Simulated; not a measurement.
## SrO (Fm-3m): V_O-V_Sr, q = −1

Aim: the structure, spin and electronic states of V_O-V_Sr in SrO (Fm-3m) with charge −1. The model is a cell of 54 host atoms with 1 O and 1 Sr taken out.

Method: plane-wave PAW DFT, r2SCAN; relaxation and single points of a defect supercell at fixed charge in a uniform background.

**1. The structure**

The cell holds 52 atoms: 26 Sr and 26 O. Its edges and angles: a = 10.947 Å, b = 10.947 Å, c = 10.947 Å, α = 60.0°, β = 60.0°, γ = 60.0°. It derives from SrO (space group Fm-3m). Nearest the centre at fractional (0.583, 0.583, 0.417): O33 at 2.88 Å, O45 at 2.88 Å, Sr30 at 2.88 Å, Sr42 at 2.88 Å, O35 at 2.88 Å, O47 at 2.88 Å, Sr44 at 2.88 Å, Sr32 at 2.88 Å. The cell carries charge −1.

The host's dielectric constants go in as inputs: 3.86 for the electrons alone, 21.43 with the ions, computed on the host (DFPT, PBEsol, on the r2SCAN cell), and a cell off the functional's own equilibrium shifts the ionic part.

The cell's shortest repeat is 10.9 Å.

Spin is on, and the cell's moment is fixed at 1 μB.

**2. Geometry, r2SCAN**

Random displacements of about 0.05 Å break the site symmetry at the start, so that the relaxation can reach a distorted minimum if there is one. Forces are taken at one point at (¼, ¼, ¼). The cell holds 1 electron more than the neutral one, with a uniform background that keeps it neutral on the whole. The electron count is odd, so at least one spin is unpaired; this run locks the moment at 1 μB.

Contents of qm1_M1.relax/input.yaml:

```yaml
crystal:
  lattice:
    - [0.0, 7.74040792, 7.74040792]
    - [7.74040792, 0.0, 7.74040792]
    - [7.74040792, 7.74040792, 0.0]
  atoms:
    - { symbol: Sr, position: [0.16666667, 0.16666667, 0.16666667] }
    - { symbol: O, position: [0.0, 0.0, 0.0] }
    - { symbol: Sr, position: [0.16666667, 0.16666667, 0.5] }
    - { symbol: O, position: [0.0, 0.0, 0.33333333] }
    - { symbol: Sr, position: [0.16666667, 0.16666667, 0.83333333] }
    - { symbol: O, position: [0.0, 0.0, 0.66666667] }
    - { symbol: Sr, position: [0.16666667, 0.5, 0.16666667] }
    - { symbol: O, position: [0.0, 0.33333333, 0.0] }
    - { symbol: Sr, position: [0.16666667, 0.5, 0.5] }
    - { symbol: O, position: [0.0, 0.33333333, 0.33333333] }
    - { symbol: Sr, position: [0.16666667, 0.5, 0.83333333] }
    - { symbol: O, position: [0.0, 0.33333333, 0.66666667] }
    - { symbol: Sr, position: [0.16666667, 0.83333333, 0.16666667] }
    - { symbol: O, position: [0.0, 0.66666667, 0.0] }
    - { symbol: Sr, position: [0.16666667, 0.83333333, 0.5] }
    - { symbol: O, position: [0.0, 0.66666667, 0.33333333] }
    - { symbol: Sr, position: [0.16666667, 0.83333333, 0.83333333] }
    - { symbol: O, position: [0.0, 0.66666667, 0.66666667] }
    - { symbol: Sr, position: [0.5, 0.16666667, 0.16666667] }
    - { symbol: O, position: [0.33333333, 0.0, 0.0] }
    - { symbol: Sr, position: [0.5, 0.16666667, 0.5] }
    - { symbol: O, position: [0.33333333, 0.0, 0.33333333] }
    - { symbol: Sr, position: [0.5, 0.16666667, 0.83333333] }
    - { symbol: O, position: [0.33333333, 0.0, 0.66666667] }
    - { symbol: Sr, position: [0.5, 0.5, 0.16666667] }
    - { symbol: O, position: [0.33333333, 0.33333333, 0.0] }
    - { symbol: O, position: [0.33333333, 0.33333333, 0.33333333] }
    - { symbol: Sr, position: [0.5, 0.5, 0.83333333] }
    - { symbol: O, position: [0.33333333, 0.33333333, 0.66666667] }
    - { symbol: Sr, position: [0.5, 0.83333333, 0.16666667] }
    - { symbol: O, position: [0.33333333, 0.66666667, 0.0] }
    - { symbol: Sr, position: [0.5, 0.83333333, 0.5] }
    - { symbol: O, position: [0.33333333, 0.66666667, 0.33333333] }
    - { symbol: Sr, position: [0.5, 0.83333333, 0.83333333] }
    - { symbol: O, position: [0.33333333, 0.66666667, 0.66666667] }
    - { symbol: Sr, position: [0.83333333, 0.16666667, 0.16666667] }
    - { symbol: O, position: [0.66666667, 0.0, 0.0] }
    - { symbol: Sr, position: [0.83333333, 0.16666667, 0.5] }
    - { symbol: O, position: [0.66666667, 0.0, 0.33333333] }
    - { symbol: Sr, position: [0.83333333, 0.16666667, 0.83333333] }
    - { symbol: O, position: [0.66666667, 0.0, 0.66666667] }
    - { symbol: Sr, position: [0.83333333, 0.5, 0.16666667] }
    - { symbol: O, position: [0.66666667, 0.33333333, 0.0] }
    - { symbol: Sr, position: [0.83333333, 0.5, 0.5] }
    - { symbol: O, position: [0.66666667, 0.33333333, 0.33333333] }
    - { symbol: Sr, position: [0.83333333, 0.5, 0.83333333] }
    - { symbol: O, position: [0.66666667, 0.33333333, 0.66666667] }
    - { symbol: Sr, position: [0.83333333, 0.83333333, 0.16666667] }
    - { symbol: O, position: [0.66666667, 0.66666667, 0.0] }
    - { symbol: Sr, position: [0.83333333, 0.83333333, 0.5] }
    - { symbol: Sr, position: [0.83333333, 0.83333333, 0.83333333] }
    - { symbol: O, position: [0.66666667, 0.66666667, 0.66666667] }
  host:
    repeats: [3, 3, 3]
    atoms:
      - { symbol: Sr, position: [0.5, 0.5, 0.5] }
      - { symbol: O, position: [0.0, 0.0, 0.0] }
total_charge: -1
basis:
  ecutwfc: 500
  xc_grid: 2
hamiltonian:
  xc: r2scan
  pseudopotentials: { kind: paw, paw: { folder: soft_1 } }
kpoints:
  mp_grid: { grid: [1, 1, 1], shift: [0.25, 0.25, 0.25] }
magnetization:
  spin_polarized: true
  initial_magnetization: 1
  spin_locking: { lock_magnetization: hard }
scf:
  occupations: { method: fixed }
  max_iter: 80
output:
  forces: true
  charged_corrections:
    epsilon: 3.86
    static_epsilon: 21.43
    defect_position: [0.583333, 0.583333, 0.416667]
relax:
  f_tol: 0.02
  max_steps: 80
  random_displacement: { amplitude: 0.05, seed: 6485 }
checkpoint:
  write: "../qm1_M1.relax.run"
  compress: false
  write_wavefunctions: true
  write_every: 100000
```

Command:

```console
> dft run input.yaml --threads 4 --pin off --max-ram 15073MiB --backend cpu --events-out ev --progress --plain --runs-dir out
```

Numbers of over 12 decimals in the logs are rounded to 6 here.

Output:

```text
[... repeated set-up lines and file paths are left out, and long positions are rounded to six places ...]
Warning: This run holds its total moment fixed (magnetization.spin_locking.lock_magnetization: hard) and mixes its density by anderson or broyden (scf.mixing.algorithm, typed or taken by auto). [...]
Engine: dft, aarch64-unknown-linux-gnu
Pseudopotentials: kind: paw
Pseudopotential: Sr, paw, valence charge 10, recommended cutoff 500 eV (meta_gga), soft_1/Sr.paw
Pseudopotential: O, paw, valence charge 6, recommended cutoff 500 eV (meta_gga), soft_1/O.paw
Functional definition: r2SCAN
  parameter k0 = 0.174
  parameter k1 = 0.065
  parameter a1 = 4.9479
  exchange = r2scan_x(k0 = k0, k1 = k1, a1 = a1)
  correlation = r2scan_c
Crystal: 52 atoms, lattice volume = 927.516 Å³
Basis set: ecut = 500 eV, 23505 PW (Γ), exchange–correlation on 160×160×160 points (8 copies of the dense FFT grid, shifted against one another)
Bands: 261, of which v1, the nominal top of the filled ones, is band 209 counted from 1 (208 counted from 0)
Symmetry: 1 space group operations
k-points: 1
Non-local potential: Sr, projectors of the file, l = 0: 3, l = 1: 2, l = 2: 2
Non-local potential: O, projectors of the file, l = 0: 2, l = 1: 2, l = 2: 1
PAW form: soft (Blöchl's): semilocal exchange-correlation on the pseudo side does not see the compensation charge
PAW frozen core: Sr, regenerated for the run's functional (the file was generated under x = pbe(κ = 0.804, μ = 0.219515), c = pbe(β = 0.066725))
PAW frozen core: O, regenerated for the run's functional (the file was generated under x = pbe(κ = 0.804, μ = 0.219515), c = pbe(β = 0.066725))
PAW one-centre angular grid: Sr, 302 points (default); XC on 160 Gauss nodes
PAW one-centre angular grid: O, 302 points (default); XC on 160 Gauss nodes
Initial density: superposition of atomic densities (chi_scale 0.1, normalization cell, long waves kept (reshape's long-wave potential 0.29 eV rms))
Starting moments: Σ|m| = 1 μB on 52 of 52 sites
Initial wavefunctions: pseudopotential atomic-orbital guess
Functional: x = r2scan, c = r2scan; τ floored in thin density (d = 2e-4 eV/Å³)
SCF iter   1: F=—  HF=-107290.316449 eV  |F-HF|=—  |Δ(HF+E_count)|=         —  Δρ=4.04e-2 (↑3.99e-2 ↓4.04e-2)  dr2=5.10e1  dr2_τ=4.87e-1  dr2_m=5.67e-2  M=1.000 μB ∫|m|=1.079 μB  β_m=1.20  ethr=3.10e-3  ⟨swp⟩=14.0  Hψ=3630  notcnv=0  defer=100
preconditioner: auto → Resta (q_TF=auto, 2.388 Å⁻¹)  ε∞=3.2  [insulator: Δε(μ)=0.185 eV  Ē_g=15.855 eV  n_scr=180 (ndim 8)  ℏωp=23.3 eV  f_vac=0.003  ε∞_Penn≈3.2]
spin=Collinear: Resta preconditioning applied to the charge; magnetization (m = ρ↑ − ρ↓) channel mixes plain (no charge-response kernel on spin).
SCF iter   2: F=—  HF=-107286.719716 eV  |F-HF|=—  |Δ(HF+E_count)|=    3.60e0  Δρ=1.54e-2 (↑1.52e-2 ↓1.54e-2)  dr2=9.11e0  dr2_τ=2.21e-1  dr2_m=3.70e-2  M=1.000 μB ∫|m|=1.165 μB  β_m=1.20  ethr=3.10e-3  ⟨swp⟩=4.5  Hψ=1038  notcnv=0  defer=99  κ⁻¹=1.0e0(r=1)
SCF iter   3: F=—  HF=-107287.154839 eV  |F-HF|=—  |Δ(HF+E_count)|=   4.35e-1  Δρ=1.03e-2 (↑1.03e-2 ↓1.02e-2)  dr2=4.65e0  dr2_τ=5.55e-2  dr2_m=1.42e-3  M=1.000 μB ∫|m|=1.085 μB  β_m=1.20  ethr=2.18e-3  ⟨swp⟩=4.0  Hψ=577  notcnv=0  defer=98  κ⁻¹=3.3e-2(r=2)
SCF iter   4: F=—  HF=-107288.460898 eV  |F-HF|=—  |Δ(HF+E_count)|=    1.31e0  Δρ=4.60e-3 (↑4.60e-3 ↓4.56e-3)  dr2=9.79e-1  dr2_τ=8.38e-3  dr2_m=3.18e-3  M=1.000 μB ∫|m|=1.049 μB  β_m=1.20  ethr=1.11e-3  ⟨swp⟩=6.0  Hψ=878  notcnv=0  defer=101  κ⁻¹=9.9e-3(r=3)
SCF iter   5: F=—  HF=-107288.641906 eV  |F-HF|=—  |Δ(HF+E_count)|=   1.81e-1  Δρ=1.91e-3 (↑1.89e-3 ↓1.91e-3)  dr2=9.42e-2  dr2_τ=1.81e-3  dr2_m=3.39e-4  M=1.000 μB ∫|m|=1.043 μB  β_m=1.20  ethr=2.35e-4  ⟨swp⟩=5.0  Hψ=940  notcnv=0  defer=101  κ⁻¹=1.8e-3(r=4)
SCF iter   6: F=—  HF=-107288.665389 eV  |F-HF|=—  |Δ(HF+E_count)|=   2.35e-2  Δρ=1.22e-3 (↑1.22e-3 ↓1.21e-3)  dr2=3.83e-2  dr2_τ=7.06e-4  dr2_m=7.53e-5  M=1.000 μB ∫|m|=1.039 μB  β_m=1.20  ethr=2.26e-5  ⟨swp⟩=6.0  Hψ=667  notcnv=0  defer=101  κ⁻¹=3.1e-4(r=5)
SCF iter   7: F=—  HF=-107288.687051 eV  |F-HF|=—  |Δ(HF+E_count)|=   2.17e-2  Δρ=2.44e-4 (↑2.41e-4 ↓2.44e-4)  dr2=1.84e-3  dr2_τ=3.30e-5  dr2_m=4.40e-5  M=1.000 μB ∫|m|=1.038 μB  β_m=1.20  ethr=9.18e-6  ⟨swp⟩=6.0  Hψ=865  notcnv=0  defer=101  κ⁻¹=4.4e-5(r=6)
SCF iter   8: F=—  HF=-107288.689623 eV  |F-HF|=—  |Δ(HF+E_count)|=   2.57e-3  Δρ=1.74e-4 (↑1.70e-4 ↓1.74e-4)  dr2=9.34e-4  dr2_τ=1.45e-5  dr2_m=1.06e-6  M=1.000 μB ∫|m|=1.038 μB  β_m=1.20  ethr=4.42e-7  ⟨swp⟩=2.0  Hψ=619  notcnv=0  defer=101  κ⁻¹=3.9e-6(r=7)
SCF iter   9: F=—  HF=-107288.690031 eV  |F-HF|=—  |Δ(HF+E_count)|=   4.08e-4  Δρ=6.28e-5 (↑6.28e-5 ↓6.12e-5)  dr2=1.40e-4  dr2_τ=2.39e-6  dr2_m=2.29e-6  M=1.000 μB ∫|m|=1.038 μB  β_m=1.20  ethr=2.24e-7  ⟨swp⟩=3.0  Hψ=750  notcnv=0  defer=101  κ⁻¹=1.3e-6(r=8)
SCF iter  10: F=—  HF=-107288.690091 eV  |F-HF|=—  |Δ(HF+E_count)|=   6.02e-5  Δρ=2.82e-5 (↑2.72e-5 ↓2.82e-5)  dr2=4.46e-5  dr2_τ=2.98e-7  dr2_m=1.65e-7  M=1.000 μB ∫|m|=1.038 μB  β_m=1.20  ethr=3.35e-8  ⟨swp⟩=3.5  Hψ=751  notcnv=0  defer=101  κ⁻¹=5.3e-6(r=8)
SCF iter  11: F=—  HF=-107288.690103 eV  |F-HF|=—  |Δ(HF+E_count)|=   1.19e-5  Δρ=1.67e-5 (↑1.67e-5 ↓1.60e-5)  dr2=1.49e-5  dr2_τ=1.33e-7  dr2_m=4.60e-8  M=1.000 μB ∫|m|=1.038 μB  β_m=1.20  ethr=1.07e-8  ⟨swp⟩=2.5  Hψ=604  notcnv=0  defer=101  κ⁻¹=2.0e-6(r=8)
SCF iter  12: F=-107288.690111 eV  HF=-107288.690110 eV  |F-HF|=1.22e-6  |Δ(HF+E_count)|=   7.13e-6  Δρ=9.43e-6 (↑8.60e-6 ↓9.43e-6)  dr2=2.17e-6  dr2_τ=4.32e-8  dr2_m=3.45e-8  M=1.000 μB ∫|m|=1.038 μB  ethr=2.40e-9  ⟨swp⟩=5.0  Hψ=1554  notcnv=0
SCF 1 converged in 12 iterations: F = -107288.690111 eV  dr2 = 2.17e-6
  greatest PAW one-centre occupation: 0.990 electrons in one spin orbital (limit 2), on the Sr atom at site 47 (counted from 0), in its partial waves of l = 0
relax step   1: F+E_penalty+E_count = -107288.69011142 eV  Δ(F+E_penalty+E_count) = +0.000e0 eV  max|allowed force component| = 2.159e0 eV/Å  Δτ_max = 0.0000 Å  (12 SCF iters, dr2 threshold 1.00e-5 eV, accepted)
[... the SCF cycles and remarks between the steps are left out from here to the last step ...]
relax step   2: F+E_penalty+E_count = -107290.76030581 eV  Δ(F+E_penalty+E_count) = -2.070e0 eV  max|allowed force component| = 6.219e-1 eV/Å  Δτ_max = 0.1990 Å  (8 SCF iters, dr2 threshold 1.00e-4 eV, accepted)
relax step   3: F+E_penalty+E_count = -107291.07088136 eV  Δ(F+E_penalty+E_count) = -3.106e-1 eV  max|allowed force component| = 4.238e-2 eV/Å  Δτ_max = 0.1012 Å  (7 SCF iters, dr2 threshold 2.42e-5 eV, accepted)
SCF iter   1: F=—  HF=-107291.068629 eV  |F-HF|=—  |Δ(HF+E_count)|=         —  Δρ=1.66e-4 (↑1.66e-4 ↓1.63e-4)  dr2=7.52e-4  dr2_τ=2.72e-3  dr2_m=9.06e-7  M=1.000 μB ∫|m|=1.035 μB  β_m=1.20  ethr=1.84e-6  ⟨swp⟩=6.0  Hψ=1317  notcnv=0  defer=100
SCF iter   2: F=—  HF=-107291.070171 eV  |F-HF|=—  |Δ(HF+E_count)|=   1.54e-3  Δρ=1.00e-4 (↑9.95e-5 ↓1.00e-4)  dr2=2.89e-4  dr2_τ=5.29e-6  dr2_m=3.56e-8  M=1.000 μB ∫|m|=1.035 μB  β_m=1.20  ethr=1.80e-7  ⟨swp⟩=2.5  Hψ=980  notcnv=0  defer=101  κ⁻¹=1.0e0(r=1)
SCF iter   3: F=—  HF=-107291.070147 eV  |F-HF|=—  |Δ(HF+E_count)|=   2.39e-5  Δρ=5.88e-5 (↑5.88e-5 ↓5.85e-5)  dr2=1.02e-4  dr2_τ=1.57e-6  dr2_m=1.03e-8  M=1.000 μB ∫|m|=1.035 μB  β_m=1.20  ethr=6.94e-8  ⟨swp⟩=1.5  Hψ=430  notcnv=0  defer=100  κ⁻¹=1.8e-2(r=2)
SCF iter   4: F=—  HF=-107291.070118 eV  |F-HF|=—  |Δ(HF+E_count)|=   2.90e-5  Δρ=1.72e-5 (↑1.71e-5 ↓1.72e-5)  dr2=9.28e-6  dr2_τ=1.75e-7  dr2_m=3.48e-9  M=1.000 μB ∫|m|=1.035 μB  β_m=1.20  ethr=2.46e-8  ⟨swp⟩=2.0  Hψ=793  notcnv=0  defer=100  κ⁻¹=1.1e-3(r=3)
SCF iter   5: F=—  HF=-107291.071854 eV  |F-HF|=—  |Δ(HF+E_count)|=   1.74e-3  Δρ=1.00e-5 (↑1.00e-5 ↓1.00e-5)  dr2=3.30e-6  dr2_τ=4.03e-8  dr2_m=9.72e-10  M=1.000 μB ∫|m|=1.035 μB  β_m=1.20  ethr=2.22e-9  ⟨swp⟩=2.0  Hψ=565  notcnv=0  defer=93  κ⁻¹=3.6e-4(r=4)
SCF iter   6: F=—  HF=-107291.071854 eV  |F-HF|=—  |Δ(HF+E_count)|=   5.28e-7  Δρ=4.14e-6 (↑4.14e-6 ↓4.12e-6)  dr2=4.27e-7  dr2_τ=1.07e-8  dr2_m=1.60e-9  M=1.000 μB ∫|m|=1.035 μB  β_m=1.20  ethr=7.91e-10  ⟨swp⟩=2.0  Hψ=658  notcnv=0  defer=93  κ⁻¹=7.3e-5(r=5)
SCF iter   7: F=-107291.071855 eV  HF=-107291.071855 eV  |F-HF|=1.60e-8  |Δ(HF+E_count)|=   1.07e-7  Δρ=1.94e-6 (↑1.87e-6 ↓1.94e-6)  dr2=6.61e-8  dr2_τ=1.97e-9  dr2_m=2.41e-10  M=1.000 μB ∫|m|=1.035 μB  ethr=2.40e-11  ⟨swp⟩=4.5  Hψ=1704  notcnv=0
SCF 4 converged in 7 iterations: F = -107291.071855 eV  dr2 = 6.61e-8
relax step   4: F+E_penalty+E_count = -107291.07185460 eV  Δ(F+E_penalty+E_count) = -9.732e-4 eV  max|allowed force component| = 3.789e-3 eV/Å  Δτ_max = 0.0050 Å  (7 SCF iters, accepted)
NSCF: frozen V_eff on 1 k-points
the band table was solved once a step of the walk had ended and its energy, with any forces and stress, was formed, with the checks that follow a solve (2804 applications of the Hamiltonian). They found nothing against the state; [...]
iter 1 solved again at ethr=1.59e-11 eV; its pass at ethr=3.10e-3 eV (dr2=6.61e-8 eV) is discarded
SCF iter   1: F=—  HF=-107291.071855 eV  |F-HF|=—  |Δ(HF+E_count)|=         —  Δρ=1.93e-6 (↑1.87e-6 ↓1.93e-6)  dr2=6.60e-8  dr2_τ=1.97e-9  dr2_m=2.41e-10  M=1.000 μB ∫|m|=1.035 μB  β_m=1.20  ethr=1.59e-11  ⟨swp⟩=1.0  Hψ=1456  notcnv=0
SCF iter   2: F=-107291.071855 eV  HF=-107291.071855 eV  |F-HF|=1.58e-8  |Δ(HF+E_count)|=   7.38e-9  Δρ=1.39e-6 (↑1.39e-6 ↓1.38e-6)  dr2=3.78e-8  dr2_τ=1.03e-9  dr2_m=9.01e-12  M=1.000 μB ∫|m|=1.035 μB  ethr=1.58e-11  ⟨swp⟩=3.0  Hψ=1255  notcnv=0
SCF 5 converged in 2 iterations: F = -107291.071855 eV  dr2 = 3.78e-8
NSCF: frozen V_eff on 1 k-points
the band table was solved once a step of the walk had ended and its energy, with any forces and stress, was formed, with the checks that follow a solve (1862 applications of the Hamiltonian). They found nothing against the state; [...]
SCF converged after 2 iterations
Stability not checked: this state was not tested for a lower state beside it, because the mixer in use, unlike msr1, does not test its closes by its own steps (another_mixer; see scf.mixing.algorithm and scf.lower_state_search)
Magnetization: 1.0000 μB (209.0000 up, 208.0000 down)
Absolute magnetization: 1.0340 μB (∫|ρ↑−ρ↓|, with the PAW one-centre terms)
Spin contamination: 0.0010 ħ² per cell (⟨S²⟩ above its minimum at these occupations)
Per-site moments (μB) at R_I (Å): [(0.000310348, 1.059471), (0.00645605, 1.013050), (0.000316227, 1.059841), [... 49 left out ...]
Free energy (F): -107291.071855 eV
Harris-Foulkes:  -107291.071855 eV  (|F-HF|=1.58e-8)
Internal energy: -107291.071855 eV  (E = F + TS)
E sigma→0 (E₀):  -107291.071855 eV
Fermi energy:    9.155089 (↑ 9.155089, ↓ 7.213602) eV
--- Per-component energies (eV) ---
  E_band       = -2044.841789
  E_kinetic    = 10558.850646
  E_local      = -24889.215327  (includes V_loc(G=0)·N_el)
  E_nonlocal   = 7394.138624
  E_hartree    = 6975.939311
  E_xc         = -6197.405271
  E_vxc        = -7182.415485  (∫ρ·V_xc dr)
  E_paw        = -74784.783221  (= ΣΔE_a)
  E_vpaw       = -2290.546779  (= ΣTr[D̂ρ^β])
  E_aug_tail   = 0.007022  (compensation charges beyond the density's cutoff)
  E_vtau       = 412.462297  (kinetic-family band-sum trace: ∫τ·v_τ [+ j·A + Jᵃ·Aᵃ] dr)
  E_ewald      = -26343.976228
  E_core_change = -4.627410  (= ΣΔE_core)
  E_smearing   = -0.000000  (= −TS)
  E_closure    = 0.000000  (closes the sum)
  E_deformation_potential = -17.893349  (in the stress; not in F)
  Σ components = -107291.071855   (vs F -107291.071855, Δ=0.00e0)
--- Forces (eV/Å), atoms counted from 1 ---
  atom   1  Sr     0.00073362     0.00077524     0.00087424
  atom   2  O      0.00034732     0.00069328    -0.00401642
  [... 22 atoms left out ...]
  atom  25  Sr    -0.00050766    -0.00064353    -0.00030888
  [... 3 atoms left out ...]
  atom  29  O     -0.00026932    -0.00067650    -0.00079266
  atom  30  Sr     0.00055473     0.00115239    -0.00035604
  [... 1 atom left out ...]
  atom  32  Sr    -0.00109127     0.00011202    -0.00133234
  atom  33  O     -0.00012830    -0.00065455    -0.00019559
  [... 1 atom left out ...]
  atom  35  O      0.00062045    -0.00061777     0.00013047
  [... 6 atoms left out ...]
  atom  42  Sr     0.00089696     0.00050010    -0.00135709
  [... 1 atom left out ...]
  atom  44  Sr     0.00000949    -0.00066046    -0.00185637
  atom  45  O     -0.00051815    -0.00066998    -0.00066412
  [... 1 atom left out ...]
  atom  47  O     -0.00007632    -0.00003650     0.00056666
  [... 5 atoms left out ...]
  max |Σ_I F_I| component: 1.19e-2 eV/Å
--- Charged-cell corrections in eV (Makov–Payne, q = -1.000 e, ε = 21.430) ---
  F (periodic)     = -107291.071855  (uncorrected; the corrections below are reported, never added to it)
  E_corr1          = +0.099502  (monopole, q²α_M/2εL)
  F Makov-Payne    = -107290.972353  (F + E_corr1; no measured alignment; for a localised charge, not one spread in a band: unchecked)
  no potential alignment in this run, which stands beside a crystal: run the host's input off dft write-host-input, and read the two finished runs by dft place-levels (neither reads a slab, a wire or a sheet, whose cell leaves a vacuum)
--- Band table (eV) ---
  k-point 0 ↑: bands = ["-26.5035", "-26.4793", "-26.4758", "-26.4595", [... 253 left out ...] "15.0007", "15.0570", "15.0976", "15.1449"]
  k-point 0 ↓: bands = ["-26.4787", "-26.4547", "-26.4503", "-26.4342", [... 253 left out ...] "15.0042", "15.0627", "15.1033", "15.1560"]
--- Relaxed structure (4 steps of the walk, 4 accepted, 0 SCFs on fresh bases) ---
  F+E_penalty+E_count = -107291.07185460 eV   max|allowed force component| = 3.789e-3 eV/Å
  atoms:
    - { symbol: Sr, position: [0.166768, 0.166450, 0.165912] }
    - { symbol: O, position: [-0.002576, -0.002877, 0.002251] }
    [... 22 atoms left out ...]
    - { symbol: Sr, position: [0.500784, 0.500469, 0.173014] }
    [... 3 atoms left out ...]
    - { symbol: O, position: [0.319736, 0.319394, 0.680053] }
    - { symbol: Sr, position: [0.490749, 0.836590, 0.162856] }
    [... 1 atom left out ...]
    - { symbol: Sr, position: [0.490890, 0.836823, 0.509140] }
    - { symbol: O, position: [0.320837, 0.682340, 0.317102] }
    [... 1 atom left out ...]
    - { symbol: O, position: [0.320843, 0.682243, 0.679089] }
    [... 6 atoms left out ...]
    - { symbol: Sr, position: [0.836931, 0.490455, 0.162833] }
    [... 1 atom left out ...]
    - { symbol: Sr, position: [0.837139, 0.490579, 0.509138] }
    - { symbol: O, position: [0.682674, 0.320545, 0.317093] }
    [... 1 atom left out ...]
    - { symbol: O, position: [0.682561, 0.320503, 0.679103] }
    [... 5 atoms left out ...]
```

It took 3.5 min on 4 threads of Arm Neoverse V2, shared host; peak memory 3.7 GiB.

The steps of the relaxation:

```
step  energy less that of the first step (eV)  largest force component (eV/Å)
   1                                   0.0000                          2.1594
   2                                  -2.0702                          0.6219
   3                                  -2.3808                          0.0424
   4                                  -2.3817                          0.0038
```

The atoms that moved most (Å, from the sites as typed, ahead of the random displacement, the mean shift of all atoms taken out):

```csv
atom,dx,dy,dz,length
O33,-0.001,-0.221,0.022,0.223
O45,-0.221,-0.001,0.023,0.222
O47,0.000,0.220,0.021,0.221
O35,0.220,0.000,0.021,0.221
O29,-0.001,-0.001,-0.216,0.216
Sr9,0.000,0.076,0.087,0.116
Sr21,0.076,0.000,0.087,0.116
Sr11,-0.075,0.000,0.086,0.114
```

The largest force component ends at 0.0038 eV/Å, within the tolerance of 0.02 eV/Å. The energy fell by 2.38 eV, counted from the randomly displaced start.

Neighbours of the ideal centre at the end:

| atom | distance (Å) |
| --- | --- |
| Sr32 | 2.954 |
| Sr30 | 2.956 |
| Sr44 | 2.956 |
| Sr42 | 2.958 |
| O35 | 3.070 |
| O47 | 3.073 |
| O33 | 3.075 |
| O45 | 3.077 |

(Continued in part 2 of 2.)

[Logs are printed without paths, hosts, clocks, repeated set-up lines and the standing remarks that a program may print on its own settings, such as how far it seeks lower states.]

[Hosts, paths, dates, database ids (printed as entryN), source tags and the programs' standing remarks are cut or masked in the printed files.]

[A defect's name tells the site on which it was built; relaxed atoms can leave that site.]

[For some hosts the program warned that the k-mesh of the response run may be too coarse for force constants and the static dielectric constant; such warnings are not shown here.]
